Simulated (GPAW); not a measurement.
Computed Cl K edges (GPAW, LDA, full core hole (charged cell), supercells with 6.7 to 7.6 Å between holes, Gaussian full width 0.9 eV up to 4 eV, rising linearly to 3.5 eV at 25 eV) of these absorbers are given in random order:
A. KCaCl3 (Cm): 1 Ca at 2.70 Å and 1 Ca at 2.71 Å (linear, site symmetry 1)
B. CaCl2 (Fm-3m): 4 Ca at 2.91 Å (tetrahedral, site symmetry -43m)

Energy from 2808.8 eV of photon energy (total-energy differences plus the lowest empty eigenvalue of the charged cell, less 17.8 eV, the free-atom term for the hole's spin); mean of 1 over the first 20 eV. In the free atom LDA prices this hole about 10 eV below PBE, which is itself good to a few eV.

```
E (eV)  spectrum 1  spectrum 2
  -2.0        0.00        0.00
  -1.4        0.00        0.00
  -0.8        0.00        0.00
  -0.2        0.00        0.00
   0.4        0.09        0.02
   1.0        0.50        0.24
   1.6        1.25        0.68
   2.2        1.38        1.88
   2.8        0.97        2.35
   3.4        1.83        0.98
   4.0        2.01        1.35
   4.6        1.75        1.25
   5.2        1.24        0.63
   5.8        0.94        0.77
   6.4        0.78        1.12
   7.0        0.53        0.93
   7.6        0.40        0.97
   8.2        0.48        1.20
   8.8        0.67        1.24
   9.4        0.91        0.98
  10.0        0.98        0.79
  10.6        0.85        0.76
  11.2        0.73        0.71
  11.8        0.69        0.62
  12.4        0.73        0.56
  13.0        0.94        0.58
  13.6        1.24        0.69
  14.2        1.48        0.79
  14.8        1.54        0.82
  15.4        1.45        0.84
  16.0        1.29        0.90
  16.6        1.11        1.00
  17.2        0.95        1.10
  17.8        0.85        1.18
  18.4        0.81        1.23
  19.0        0.83        1.27
  19.6        0.88        1.24
  20.2        0.93        1.16
  20.8        0.95        1.05
  21.4        0.94        0.97
  22.0        0.91        0.94
  22.6        0.91        0.96
  23.2        0.95        0.97
  23.8        1.03        0.97
  24.4        1.12        0.93
  25.0        1.24        0.88
  25.6        1.34        0.81
  26.2        1.41        0.76
  26.8        1.42        0.73
  27.4        1.36        0.73
  28.0        1.25        0.75
  28.6        1.13        0.78
```

Question: Which spectrum belongs to which crystal?

Spectrum 1 is A (rising edge 2809.9 eV, maxima 2.0 eV (1.49), 3.8 eV (2.07) and 14.7 eV (1.54) above its zero). Spectrum 2 is B (rising edge 2810.4 eV, maxima 1.8 eV (2.62) and 3.5 eV (1.51) above its zero). After the best relative shift (up to 4 eV allowed) the shapes differ by 42 % r.m.s. (of the curve's own r.m.s. level). Between 0 and 20 eV on the axis shown, they part most near 2.6 eV, where CaCl2 (Fm-3m) is higher by 1.6. The rising edges span 0.5 eV, lowest for KCaCl3 (Cm).

 Lifetime broadening is put in by hand, and intensities beyond about 20 eV depend on it. Meshes are coarse enough for small ripples in KCaCl3 (Cm) and CaCl2 (Fm-3m). KCaCl3 (Cm) has several inequivalent sites of the absorber; only the listed one is shown, while a measurement adds them all. The structures are entries of the Materials Project (computed), used as given.

Measured cost of this study's runs, whether or not they are used above (GPAW, LDA, cutoff 430 eV), on shared hosts:

| run | formula | atoms | k-mesh | spectrum's k-mesh | empty bands | core hole | hardware | wall time |
| --- | --- | --- | --- | --- | --- | --- | --- | --- |
| SCF | CaCl2 | 3 | 7×7×7 | – | – | – | 4 MPI ranks of Intel Xeon Platinum 8488C (Sapphire Rapids) | 5.3 s |
| SCF | CaCl2 | 12 | 3×3×3 | – | – | – | 4 MPI ranks of Intel Xeon Platinum 8488C (Sapphire Rapids) | 14 s |
| core-level spectrum | CaCl2 | 12 | 3×3×3 | 4×4×4 | 182 | FCH | 4 MPI ranks of Intel Xeon Platinum 8488C (Sapphire Rapids) | 91 s |
| SCF | KCaCl3 | 5 | 4×4×4 | – | – | – | 4 MPI ranks of Arm Neoverse V2 | 13 s |
| SCF | KCaCl3 | 10 | 2×2×2 | – | – | – | 4 MPI ranks of Arm Neoverse V2 | 16 s |
| core-level spectrum | KCaCl3 | 10 | 2×2×2 | 3×3×3 | 190 | FCH | 4 MPI ranks of Arm Neoverse V2 | 3.5 min |
| SCF | KCaCl3 | 5 | 2×2×2 | – | – | – | 4 MPI ranks of Arm Neoverse V2 | 4.9 s |

[Logs are printed without paths, hosts, clocks, repeated set-up lines and the standing remarks that a program may print on its own settings, such as how far it seeks lower states.]

[Hosts, paths, dates, database ids (printed as entryN), source tags and the programs' standing remarks are cut or masked in the printed files.]
